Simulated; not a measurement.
## The hydrogen on a lattice site H_F in K2TiF6 (P-3m1) at charge +1

How does the lattice of K2TiF6 (P-3m1) respond to H_F at charge +1, and which states lie at the filling edge? The model is a cell of 54 host atoms with 1 F taken out and 1 H put in.

Method: plane-wave PAW DFT, r2SCAN; relaxation and single points of a defect supercell at fixed charge in a uniform background.

## Step 1: The structure

The cell holds 54 atoms: 12 K, 6 Ti, 35 F and 1 H. Its edges and angles: a = 9.874 Å, b = 9.874 Å, c = 9.207 Å, α = 90.0°, β = 90.0°, γ = 120.0°. It derives from K2TiF6 (space group P-3m1). Nearest the centre at fractional (0.667, 0.491, 0.387): H15 at 0.00 Å, Ti36 at 1.87 Å, F48 at 2.60 Å, F50 at 2.60 Å, F17 at 2.70 Å, F12 at 2.70 Å, K6 at 2.79 Å, K1 at 2.87 Å. The cell carries charge +1.

As a file:

```xyz
54
Lattice="8.5513 4.9371 0.0000 -8.5513 4.9371 0.0000 0.0000 0.0000 9.2067" Properties=species:S:1:pos:R:3 pbc="T T T"
K    -5.7009    3.2914    3.2236
K     0.0000    3.2914    3.2236
K     5.7009    3.2914    3.2236
K    -2.8504    1.6457    1.3797
K     2.8504    1.6457    1.3797
K     0.0000    6.5828    1.3797
Ti    0.0000    0.0000    0.0000
Ti   -2.8504    4.9371    0.0000
Ti    2.8504    4.9371    0.0000
F     1.3476    0.7780    3.5606
F    -1.5028    5.7151    3.5606
F     4.1980    5.7151    3.5606
F    -1.3476    0.7780    3.5606
F    -4.1980    5.7151    3.5606
H     1.5028    5.7151    3.5606
F    -2.8504    3.3810    3.5606
F     2.8504    3.3810    3.5606
F     0.0000    8.3181    3.5606
F     0.0000    1.5561    1.0428
F    -2.8504    6.4932    1.0428
F     2.8504    6.4932    1.0428
F    -4.1980    4.1590    1.0428
F     1.5028    4.1590    1.0428
F     7.2037    4.1590    1.0428
F    -7.2037    4.1590    1.0428
F    -1.5028    4.1590    1.0428
F     4.1980    4.1590    1.0428
K    -5.7009    3.2914    7.8269
K     0.0000    3.2914    7.8269
K     5.7009    3.2914    7.8269
K    -2.8504    1.6457    5.9831
K     2.8504    1.6457    5.9831
K     0.0000    6.5828    5.9831
Ti    0.0000    0.0000    4.6033
Ti   -2.8504    4.9371    4.6033
Ti    2.8504    4.9371    4.6033
F     1.3476    0.7780    8.1639
F    -1.5028    5.7151    8.1639
F     4.1980    5.7151    8.1639
F    -1.3476    0.7780    8.1639
F    -4.1980    5.7151    8.1639
F     1.5028    5.7151    8.1639
F    -2.8504    3.3810    8.1639
F     2.8504    3.3810    8.1639
F     0.0000    8.3181    8.1639
F     0.0000    1.5561    5.6461
F    -2.8504    6.4932    5.6461
F     2.8504    6.4932    5.6461
F    -4.1980    4.1590    5.6461
F     1.5028    4.1590    5.6461
F     7.2037    4.1590    5.6461
F    -7.2037    4.1590    5.6461
F    -1.5028    4.1590    5.6461
F     4.1980    4.1590    5.6461
```

The host's dielectric constants go in as inputs: (2.35, 2.35, 2.30) for the electrons alone, (9.46, 9.46, 10.69) with the ions, from a response run on this crystal (DFPT, PBEsol) at that run's own cell.

The cell's shortest repeat is 9.2 Å.

The run is spin-polarised, with the moment locked to 1 μB.

## Step 2: Relaxing the atoms, r2SCAN

Random displacements of about 0.05 Å break the site symmetry at the start, so that the relaxation can reach a distorted minimum if there is one. Forces are taken at the zone centre alone. The cell holds 1 electron fewer than the neutral one, with a uniform background that keeps it neutral on the whole. The electron count is odd, so at least one spin is unpaired; this run locks the moment at 1 μB.

The input, qp1_M1.relax_smeared/input.yaml:

```yaml
crystal:
  lattice:
    - [8.55128666, 4.93708766, 0.0]
    - [-8.55128666, 4.93708766, 0.0]
    - [0.0, 0.0, 4.60334459]
  atoms:
    - { symbol: K, position: [0.0, 0.66666667, 0.70027265] }
    - { symbol: K, position: [0.33333333, 0.33333333, 0.70027265] }
    - { symbol: K, position: [0.66666667, 0.0, 0.70027265] }
    - { symbol: K, position: [0.0, 0.33333333, 0.29972735] }
    - { symbol: K, position: [0.33333333, 0.0, 0.29972735] }
    - { symbol: K, position: [0.66666667, 0.66666667, 0.29972735] }
    - { symbol: Ti, position: [0.0, 0.0, 0.0] }
    - { symbol: Ti, position: [0.33333333, 0.66666667, 0.0] }
    - { symbol: Ti, position: [0.66666667, 0.33333333, 0.0] }
    - { symbol: F, position: [0.15759185, 0.0, 0.77347428] }
    - { symbol: F, position: [0.49092518, 0.66666667, 0.77347428] }
    - { symbol: F, position: [0.82425852, 0.33333333, 0.77347428] }
    - { symbol: F, position: [0.0, 0.15759185, 0.77347428] }
    - { symbol: F, position: [0.33333333, 0.82425852, 0.77347428] }
    - { symbol: F, position: [0.66666667, 0.49092518, 0.77347428] }
    - { symbol: F, position: [0.17574148, 0.50907482, 0.77347428] }
    - { symbol: F, position: [0.50907482, 0.17574148, 0.77347428] }
    - { symbol: F, position: [0.84240815, 0.84240815, 0.77347428] }
    - { symbol: F, position: [0.15759185, 0.15759185, 0.22652572] }
    - { symbol: F, position: [0.49092518, 0.82425852, 0.22652572] }
    - { symbol: F, position: [0.82425852, 0.49092518, 0.22652572] }
    - { symbol: F, position: [0.17574148, 0.66666667, 0.22652572] }
    - { symbol: F, position: [0.50907482, 0.33333333, 0.22652572] }
    - { symbol: F, position: [0.84240815, 0.0, 0.22652572] }
    - { symbol: F, position: [0.0, 0.84240815, 0.22652572] }
    - { symbol: F, position: [0.33333333, 0.50907482, 0.22652572] }
    - { symbol: F, position: [0.66666667, 0.17574148, 0.22652572] }
  supercell: [1, 1, 2]
  defects: [{ substitution: { at: 14, symbol: H } }]
total_charge: 1
basis:
  ecutwfc: 500
  xc_grid: 2
hamiltonian:
  xc: r2scan
kpoints:
  mp_grid: { grid: [1, 1, 1] }
magnetization:
  spin_polarized: true
  initial_magnetization: 1
  spin_locking: { lock_magnetization: hard }
scf:
  occupations: { method: fermi_dirac, width: 0.01 }
  max_iter: 100
output:
  forces: true
  charged_corrections: { epsilon: [2.35, 2.35, 2.3], static_epsilon: [9.46, 9.46, 10.69] }
relax:
  f_tol: 0.01
  max_steps: 80
  random_displacement: { amplitude: 0.05, seed: 6686 }
checkpoint:
  write: "../qp1_M1.relax_smeared.run"
  compress: false
  write_wavefunctions: true
  write_every: 100000
```

On the command line:

```console
$ dft run input.yaml --threads 4 --pin off --max-ram 7536MiB --backend cpu --events-out ev --progress --plain --runs-dir out
```

Numbers of over 12 decimals in the logs are rounded to 6 here.

The program printed:

```text
[... repeated set-up lines and file paths are left out, and long positions are rounded to six places ...]
Warning: This run holds its total moment fixed (magnetization.spin_locking.lock_magnetization: hard) and mixes its density by anderson or broyden (scf.mixing.algorithm, typed or taken by auto). [...]
Engine: dft, x86_64-unknown-linux-gnu
Pseudopotentials: kind: paw
Pseudopotential: K, paw, valence charge 9, recommended cutoff 500 eV (meta_gga), K.paw
Pseudopotential: Ti, paw, valence charge 12, recommended cutoff 500 eV (meta_gga), Ti.paw
Pseudopotential: F, paw, valence charge 7, recommended cutoff 500 eV (meta_gga), F.paw
Pseudopotential: H, paw, valence charge 1, recommended cutoff 500 eV (meta_gga), H.paw
Functional definition: r2SCAN
  parameter k0 = 0.174
  parameter k1 = 0.065
  parameter a1 = 4.9479
  exchange = r2scan_x(k0 = k0, k1 = k1, a1 = a1)
  correlation = r2scan_c
Crystal: 54 atoms, lattice volume = 777.384 Å³
Basis set: ecut = 500 eV, 19725 PW (Γ), exchange–correlation on 150×150×144 points (8 copies of the dense FFT grid, shifted against one another)
Bands: 267, of which v1, the nominal top of the filled ones, is band 213 counted from 1 (212 counted from 0)
Symmetry: 1 space group operations
k-points: 1
Non-local potential: K, projectors of the file, l = 0: 3, l = 1: 2, l = 2: 2
Non-local potential: Ti, projectors of the file, l = 0: 3, l = 1: 2, l = 2: 3, l = 3: 1
Non-local potential: F, projectors of the file, l = 0: 2, l = 1: 2, l = 2: 1
Non-local potential: H, projectors of the file, l = 0: 2, l = 1: 1
PAW form: soft (Blöchl's): semilocal exchange-correlation on the pseudo side does not see the compensation charge
PAW frozen core: K, regenerated for the run's functional (the file was generated under x = pbe(κ = 0.804, μ = 0.219515), c = pbe(β = 0.066725))
PAW frozen core: Ti, regenerated for the run's functional (the file was generated under x = pbe(κ = 0.804, μ = 0.219515), c = pbe(β = 0.066725))
PAW frozen core: F, regenerated for the run's functional (the file was generated under x = pbe(κ = 0.804, μ = 0.219515), c = pbe(β = 0.066725))
PAW one-centre angular grid: K, 302 points (default); XC on 160 Gauss nodes
PAW one-centre angular grid: Ti, 590 points (default); XC on 160 Gauss nodes
PAW one-centre angular grid: F, 302 points (default); XC on 160 Gauss nodes
PAW one-centre angular grid: H, 302 points (default); XC on 160 Gauss nodes
Initial density: superposition of atomic densities (chi_scale 0.1, normalization cell, long waves kept (reshape's long-wave potential 0.29 eV rms))
Starting moments: Σ|m| = 1 μB on 54 of 54 sites
Initial wavefunctions: pseudopotential atomic-orbital guess
Functional: x = r2scan, c = r2scan; τ floored in thin density (d = 2e-4 eV/Å³)
SCF iter   1: F=—  HF=-61994.420909 eV  |F-HF|=—  |Δ(HF+E_count)|=         —  Δρ=5.81e-2 (↑5.64e-2 ↓5.81e-2)  dr2=1.07e2  dr2_τ=6.54e-1  dr2_m=7.62e-2  M=1.000 μB ∫|m|=1.028 μB  β_m=1.00  ethr=3.10e-3  ⟨swp⟩=5.0  Hψ=2082  notcnv=0  defer=47
preconditioner: auto → Resta (q_TF=auto, 2.467 Å⁻¹)  ε∞=3.9  [insulator: Δε(μ)=1.735 eV  Ē_g=14.631 eV  σ=0.010 eV  W_gap=0.50  n_scr=198 (ndim 8)  ℏωp=25.0 eV  f_vac=0.000  D(μ)=58.58/eV (n_scr^D=652)  ε∞_Penn≈3.9]
spin=Collinear: Resta preconditioning applied to the charge; magnetization (m = ρ↑ − ρ↓) channel mixes plain (no charge-response kernel on spin).
SCF iter   2: F=—  HF=-61966.651013 eV  |F-HF|=—  |Δ(HF+E_count)|=    2.78e1  Δρ=2.56e-2 (↑2.53e-2 ↓2.56e-2)  dr2=3.11e1  dr2_τ=3.07e-1  dr2_m=5.45e-3  M=1.000 μB ∫|m|=1.091 μB  β_m=1.00  ethr=3.10e-3  ⟨swp⟩=3.0  Hψ=1060  notcnv=0  defer=92  κ⁻¹=1.0e0(r=1)
SCF iter   3: F=—  HF=-61967.882510 eV  |F-HF|=—  |Δ(HF+E_count)|=    1.23e0  Δρ=1.44e-2 (↑1.28e-2 ↓1.44e-2)  dr2=7.55e0  dr2_τ=3.88e-2  dr2_m=1.37e-1  M=1.000 μB ∫|m|=1.189 μB  β_m=1.00  ethr=3.10e-3  ⟨swp⟩=3.0  Hψ=1012  notcnv=0  defer=92  κ⁻¹=5.7e-2(r=2)
SCF iter   4: F=—  HF=-61975.292926 eV  |F-HF|=—  |Δ(HF+E_count)|=    7.41e0  Δρ=1.08e-2 (↑8.22e-3 ↓1.08e-2)  dr2=4.67e0  dr2_τ=1.91e-2  dr2_m=5.89e-2  M=1.000 μB ∫|m|=1.212 μB  β_m=1.00  ethr=1.78e-3  ⟨swp⟩=3.0  Hψ=638  notcnv=0  defer=90  κ⁻¹=1.3e-2(r=3)
SCF iter   5: F=—  HF=-61978.376104 eV  |F-HF|=—  |Δ(HF+E_count)|=    3.08e0  Δρ=5.88e-3 (↑5.88e-3 ↓5.47e-3)  dr2=2.19e0  dr2_τ=9.18e-3  dr2_m=4.83e-3  M=1.000 μB ∫|m|=1.101 μB  β_m=1.00  ethr=1.10e-3  ⟨swp⟩=3.0  Hψ=706  notcnv=0  defer=90  κ⁻¹=7.4e-3(r=4)
SCF iter   6: F=—  HF=-61979.460492 eV  |F-HF|=—  |Δ(HF+E_count)|=    1.08e0  Δρ=3.04e-3 (↑2.80e-3 ↓3.04e-3)  dr2=3.37e-1  dr2_τ=2.75e-2  dr2_m=2.13e-3  M=1.000 μB ∫|m|=1.071 μB  β_m=1.00  ethr=5.16e-4  ⟨swp⟩=3.5  Hψ=1015  notcnv=0  defer=96  κ⁻¹=1.9e-3(r=5)
SCF iter   7: F=—  HF=-61979.410686 eV  |F-HF|=—  |Δ(HF+E_count)|=         —  Δρ=1.85e-3 (↑1.83e-3 ↓1.85e-3)  dr2=8.55e-2  dr2_τ=3.84e-3  dr2_m=1.03e-3  M=1.000 μB ∫|m|=1.061 μB  β_m=1.00  ethr=7.92e-5  ⟨swp⟩=3.0  Hψ=901  notcnv=0  defer=99  κ⁻¹=1.9e-3(r=5)
SCF iter   8: F=—  HF=-61979.437392 eV  |F-HF|=—  |Δ(HF+E_count)|=   2.67e-2  Δρ=1.30e-3 (↑1.30e-3 ↓1.24e-3)  dr2=4.27e-2  dr2_τ=7.59e-4  dr2_m=1.23e-4  M=1.000 μB ∫|m|=1.059 μB  β_m=1.00  ethr=2.01e-5  ⟨swp⟩=2.5  Hψ=792  notcnv=0  defer=99  κ⁻¹=2.1e-4(r=6)
SCF iter   9: F=—  HF=-61979.503667 eV  |F-HF|=—  |Δ(HF+E_count)|=   6.63e-2  Δρ=7.94e-4 (↑5.43e-4 ↓7.94e-4)  dr2=1.33e-2  dr2_τ=1.46e-4  dr2_m=4.22e-4  M=1.000 μB ∫|m|=1.060 μB  β_m=1.00  ethr=1.00e-5  ⟨swp⟩=4.0  Hψ=978  notcnv=0  defer=99  κ⁻¹=3.9e-5(r=7)
SCF iter  10: F=—  HF=-61979.520531 eV  |F-HF|=—  |Δ(HF+E_count)|=   1.69e-2  Δρ=5.10e-4 (↑3.19e-4 ↓5.10e-4)  dr2=6.16e-3  dr2_τ=5.45e-5  dr2_m=2.60e-4  M=1.000 μB ∫|m|=1.061 μB  β_m=1.00  ethr=3.14e-6  ⟨swp⟩=3.5  Hψ=1011  notcnv=0  defer=99  κ⁻¹=2.0e-5(r=8)
SCF iter  11: F=—  HF=-61979.522293 eV  |F-HF|=—  |Δ(HF+E_count)|=   1.76e-3  Δρ=1.99e-4 (↑1.59e-4 ↓1.99e-4)  dr2=7.89e-4  dr2_τ=1.65e-5  dr2_m=2.97e-5  M=1.000 μB ∫|m|=1.062 μB  β_m=1.00  ethr=1.45e-6  ⟨swp⟩=3.0  Hψ=1125  notcnv=0  defer=96  κ⁻¹=7.1e-6(r=8)
SCF iter  12: F=—  HF=-61979.522896 eV  |F-HF|=—  |Δ(HF+E_count)|=   6.03e-4  Δρ=9.21e-5 (↑9.21e-5 ↓8.30e-5)  dr2=2.24e-4  dr2_τ=4.43e-6  dr2_m=8.40e-6  M=1.000 μB ∫|m|=1.060 μB  β_m=1.00  ethr=1.86e-7  ⟨swp⟩=2.0  Hψ=972  notcnv=0  defer=96  κ⁻¹=2.0e-5(r=8)
SCF iter  13: F=—  HF=-61979.523017 eV  |F-HF|=—  |Δ(HF+E_count)|=   1.21e-4  Δρ=4.99e-5 (↑4.53e-5 ↓4.99e-5)  dr2=5.73e-5  dr2_τ=1.17e-6  dr2_m=1.40e-6  M=1.000 μB ∫|m|=1.060 μB  β_m=1.00  ethr=5.26e-8  ⟨swp⟩=2.0  Hψ=970  notcnv=0  defer=96  κ⁻¹=9.2e-6(r=8)
[...]
SCF iter   2: F=—  HF=-61981.517730 eV  |F-HF|=—  |Δ(HF+E_count)|=   4.25e-3  Δρ=1.09e-4 (↑1.09e-4 ↓8.92e-5)  dr2=2.04e-4  dr2_τ=4.41e-6  dr2_m=5.75e-6  M=1.000 μB ∫|m|=1.037 μB  β_m=1.00  ethr=9.81e-8  ⟨swp⟩=3.0  Hψ=1136  notcnv=0  defer=93  κ⁻¹=1.0e0(r=1)
SCF iter   3: F=—  HF=-61981.517650 eV  |F-HF|=—  |Δ(HF+E_count)|=   7.92e-5  Δρ=6.33e-5 (↑6.33e-5 ↓6.30e-5)  dr2=9.05e-5  dr2_τ=1.95e-6  dr2_m=1.00e-8  M=1.000 μB ∫|m|=1.038 μB  β_m=1.00  ethr=4.80e-8  ⟨swp⟩=2.5  Hψ=819  notcnv=0  defer=93  κ⁻¹=1.2e-2(r=2)
SCF iter   4: F=—  HF=-61981.517693 eV  |F-HF|=—  |Δ(HF+E_count)|=   4.29e-5  Δρ=2.48e-5 (↑1.81e-5 ↓2.48e-5)  dr2=9.57e-6  dr2_τ=1.75e-7  dr2_m=3.32e-7  M=1.000 μB ∫|m|=1.038 μB  β_m=1.00  ethr=2.13e-8  ⟨swp⟩=2.0  Hψ=911  notcnv=0  defer=93  κ⁻¹=1.1e-3(r=3)
SCF iter   5: F=—  HF=-61981.517725 eV  |F-HF|=—  |Δ(HF+E_count)|=   3.17e-5  Δρ=1.05e-5 (↑1.05e-5 ↓9.72e-6)  dr2=2.40e-6  dr2_τ=3.40e-8  dr2_m=1.20e-8  M=1.000 μB ∫|m|=1.038 μB  β_m=1.00  ethr=2.25e-9  ⟨swp⟩=2.5  Hψ=884  notcnv=0  defer=93  κ⁻¹=1.6e-4(r=4)
SCF iter   6: F=—  HF=-61981.517725 eV  |F-HF|=—  |Δ(HF+E_count)|=   3.95e-7  Δρ=3.19e-6 (↑3.15e-6 ↓3.19e-6)  dr2=2.28e-7  dr2_τ=5.69e-9  dr2_m=5.06e-9  M=1.000 μB ∫|m|=1.038 μB  β_m=1.00  ethr=5.64e-10  ⟨swp⟩=2.0  Hψ=946  notcnv=0  defer=93  κ⁻¹=1.4e-5(r=5)
SCF iter   7: F=—  HF=-61981.517726 eV  |F-HF|=—  |Δ(HF+E_count)|=   1.98e-7  Δρ=2.15e-6 (↑2.14e-6 ↓2.15e-6)  dr2=8.22e-8  dr2_τ=2.42e-9  dr2_m=9.98e-11  M=1.000 μB ∫|m|=1.038 μB  β_m=1.00  ethr=5.36e-11  ⟨swp⟩=2.0  Hψ=946  notcnv=0  defer=93  κ⁻¹=5.8e-6(r=6)
SCF iter   8: F=-61981.517726 eV  HF=-61981.517726 eV  |F-HF|=1.27e-8  |Δ(HF+E_count)|=   9.47e-8  Δρ=1.03e-6 (↑1.03e-6 ↓9.57e-7)  dr2=3.69e-8  dr2_τ=3.02e-10  dr2_m=4.05e-10  M=1.000 μB ∫|m|=1.038 μB  ethr=1.93e-11  ⟨swp⟩=1.5  Hψ=1489  notcnv=0
SCF 14 converged in 8 iterations: F = -61981.517726 eV  dr2 = 3.69e-8
relax step  14: F+E_penalty+E_count = -61981.51772559 eV  Δ(F+E_penalty+E_count) = -1.554e-4 eV  max|allowed force component| = 3.036e-3 eV/Å  Δτ_max = 0.0139 Å  (8 SCF iters, accepted)
NSCF: frozen V_eff on 1 k-points
the band table was solved once a step of the walk had ended and its energy, with any forces and stress, was formed, with the checks that follow a solve (2067 applications of the Hamiltonian). They found nothing against the state; [...]
iter 1 solved again at ethr=3.85e-12 eV; its pass at ethr=3.10e-3 eV (dr2=1.63e-8 eV) is discarded
SCF iter   1: F=—  HF=-61981.517726 eV  |F-HF|=—  |Δ(HF+E_count)|=         —  Δρ=8.51e-7 (↑8.51e-7 ↓8.41e-7)  dr2=1.88e-8  dr2_τ=2.72e-10  dr2_m=3.75e-10  M=1.000 μB ∫|m|=1.038 μB  β_m=1.00  ethr=3.85e-12  ⟨swp⟩=2.0  Hψ=1796  notcnv=0
SCF iter   2: F=-61981.517726 eV  HF=-61981.517726 eV  |F-HF|=3.69e-9  |Δ(HF+E_count)|=   6.74e-9  Δρ=6.77e-7 (↑6.77e-7 ↓6.53e-7)  dr2=1.73e-8  dr2_τ=1.50e-10  dr2_m=2.80e-11  M=1.000 μB ∫|m|=1.038 μB  ethr=3.85e-12  ⟨swp⟩=1.0  Hψ=1446  notcnv=0
SCF 15 converged in 2 iterations: F = -61981.517726 eV  dr2 = 1.73e-8
NSCF: frozen V_eff on 1 k-points
the band table was solved once a step of the walk had ended and its energy, with any forces and stress, was formed, with the checks that follow a solve (1637 applications of the Hamiltonian). They found nothing against the state; [...]
SCF converged after 2 iterations
Stability not checked: this state was not tested for a lower state beside it, because the mixer in use, unlike msr1, does not test its closes by its own steps (another_mixer; see scf.mixing.algorithm and scf.lower_state_search)
Magnetization: 1.0000 μB (213.0000 up, 212.0000 down)
Absolute magnetization: 1.0394 μB (∫|ρ↑−ρ↓|, with the PAW one-centre terms)
Spin contamination: 0.0021 ħ² per cell (⟨S²⟩ above its minimum at these occupations)
Per-site moments (μB) at R_I (Å): [(0.000968103, 1.113047), (0.000973666, 1.113010), (4.51833821998663e-5, 1.112040), [... 51 left out ...]
Free energy (F): -61981.517726 eV
Harris-Foulkes:  -61981.517726 eV  (|F-HF|=3.69e-9)
Internal energy: -61981.517726 eV  (E = F + TS)
E sigma→0 (E₀):  -61981.517726 eV
Fermi energy:    3.471757 (↑ 3.927826, ↓ 3.241741) eV
--- Per-component energies (eV) ---
  E_band       = -4394.009770
  E_kinetic    = 11972.667003
  E_local      = -36177.428265  (includes V_loc(G=0)·N_el)
  E_nonlocal   = 2693.841236
  E_hartree    = 13761.545314
  E_xc         = -4959.238102
  E_vxc        = -7133.306226  (∫ρ·V_xc dr)
  E_paw        = -22872.506015  (= ΣΔE_a)
  E_vpaw       = -3766.061256  (= ΣTr[D̂ρ^β])
  E_aug_tail   = 0.036110  (compensation charges beyond the density's cutoff)
  E_vtau       = 493.150030  (kinetic-family band-sum trace: ∫τ·v_τ [+ j·A + Jᵃ·Aᵃ] dr)
  E_ewald      = -26395.461338
  E_core_change = -4.973667  (= ΣΔE_core)
  E_smearing   = -0.000000  (= −TS)
  E_closure    = -0.000000  (closes the sum)
  E_deformation_potential = 13.277136  (in the stress; not in F)
  Σ components = -61981.517726   (vs F -61981.517726, Δ=0.00e0)
--- Forces (eV/Å), atoms counted from 1 ---
  atom   1  K     -0.00004819     0.00037086     0.00021228
  atom   2  K     -0.00009949    -0.00020913     0.00015436
  [... 3 atoms left out ...]
  atom   6  K     -0.00000910     0.00006825    -0.00012468
  [... 5 atoms left out ...]
  atom  12  F      0.00087853     0.00005648    -0.00020213
  [... 2 atoms left out ...]
  atom  15  H      0.00167924    -0.00085847     0.00014351
  [... 1 atom left out ...]
  atom  17  F      0.00021713    -0.00055726    -0.00049538
  [... 3 atoms left out ...]
  atom  21  F      0.00084834    -0.00066960    -0.00030083
  [... 14 atoms left out ...]
  atom  36  Ti    -0.00298514     0.00136710    -0.00166761
  [... 11 atoms left out ...]
  atom  48  F      0.00029765     0.00035074    -0.00001217
  [... 1 atom left out ...]
  atom  50  F      0.00006167    -0.00041408     0.00004842
  [... 4 atoms left out ...]
  max |Σ_I F_I| component: 2.41e-3 eV/Å
--- Charged-cell corrections in eV (Makov–Payne, q = +1.000 e, ε = [9.460, 9.460, 10.690]) ---
  F (periodic)     = -61981.517726  (uncorrected; the corrections below are reported, never added to it)
  E_corr1          = +0.227093  (monopole, q²α_M/2ε̄L, of the cell on which ε is isotropic)
  F Makov-Payne    = -61981.290633  (F + E_corr1; no measured alignment; for a localised charge, not one spread in a band: unchecked)
  no potential alignment in this run, which stands beside a crystal: run the host's input off dft write-host-input, and read the two finished runs by dft place-levels (neither reads a slab, a wire or a sheet, whose cell leaves a vacuum)
--- Band table (eV) ---
  k-point 0 ↑: bands = ["-56.7492", "-56.2421", "-56.0664", "-56.0661", [... 259 left out ...] "13.5677", "13.6364", "13.6429", "13.6670"]
  k-point 0 ↓: bands = ["-56.7301", "-56.2369", "-56.0663", "-56.0660", [... 259 left out ...] "13.5752", "13.6382", "13.6538", "13.6697"]
--- Relaxed structure (14 steps of the walk, 13 accepted, 0 SCFs on fresh bases) ---
  F+E_penalty+E_count = -61981.51772559 eV   max|allowed force component| = 3.036e-3 eV/Å
  atoms:
    - { symbol: K, position: [0.015944, 0.676780, 0.348531] }
    - { symbol: K, position: [0.316562, 0.327116, 0.348549] }
    [... 3 atoms left out ...]
    - { symbol: K, position: [0.666312, 0.678458, 0.132723] }
    [... 5 atoms left out ...]
    - { symbol: F, position: [0.817812, 0.320820, 0.394236] }
    [... 2 atoms left out ...]
    - { symbol: H, position: [0.666033, 0.450713, 0.320689] }
    [... 1 atom left out ...]
    - { symbol: F, position: [0.514632, 0.169132, 0.394336] }
    [... 3 atoms left out ...]
    - { symbol: F, position: [0.818357, 0.492148, 0.127278] }
    [... 14 atoms left out ...]
    - { symbol: Ti, position: [0.666244, 0.312110, 0.515737] }
    [... 11 atoms left out ...]
    - { symbol: F, position: [0.815021, 0.506073, 0.581593] }
    [... 1 atom left out ...]
    - { symbol: F, position: [0.517489, 0.357334, 0.581566] }
    [... 4 atoms left out ...]
```

The job ended after 4.9 min (4 threads of Intel Xeon Platinum 8259CL at 2.50GHz (Skylake/Cascade Lake), shared host; peak memory 2.4 GiB; 19 min of CPU time).

Relaxation path:

```tsv
step	energy less that of the first step (eV)	largest force component (eV/Å)
1	0.0000	4.4412
2	-1.4807	1.9037
3	-1.8964	0.4055
4	-1.9567	0.1881
5	-1.9721	0.0988
6	-1.9767	0.0510
7	-1.9837	0.1111
8	-1.9913	0.1195
9	-1.9926	0.0426
10	-1.9936	0.0486
11	-1.9940	0.0321
12	-1.9930	0.0815
13	-1.9945	0.0107
14	-1.9947	0.0030
```

Relaxation step 12 was tried and not accepted.

The atoms that moved most (Å, from the sites as typed, ahead of the random displacement, the mean shift of all atoms taken out):

```tsv
atom	dx	dy	dz	length
H15	0.336	-0.197	-0.606	0.721
F50	-0.136	0.165	-0.290	0.360
F48	-0.211	0.034	-0.290	0.360
F54	-0.009	0.005	0.269	0.269
Ti36	0.176	-0.102	0.147	0.250
K6	-0.106	0.062	-0.156	0.199
K32	-0.002	-0.145	0.054	0.154
K31	0.124	0.074	0.054	0.154
```

The largest force component ends at 0.0030 eV/Å, within the tolerance of 0.01 eV/Å. The energy fell by 1.99 eV, counted from the randomly displaced start.

Neighbours of H15 at the end:

```tsv
atom	distance (Å)
F23	2.226
F21	2.233
Ti36	2.258
F17	2.504
F12	2.504
F50	2.724
F48	2.726
K6	2.836
```

[end of part 1 of 2]

[Logs are printed without paths, hosts, clocks, repeated set-up lines and the standing remarks that a program may print on its own settings, such as how far it seeks lower states.]

[Hosts, paths, dates, database ids (printed as entryN), source tags and the programs' standing remarks are cut or masked in the printed files.]

[A defect's name tells the site on which it was built; relaxed atoms can leave that site.]

[For some hosts the program warned that the k-mesh of the response run may be too coarse for force constants and the static dielectric constant; such warnings are not shown here.]
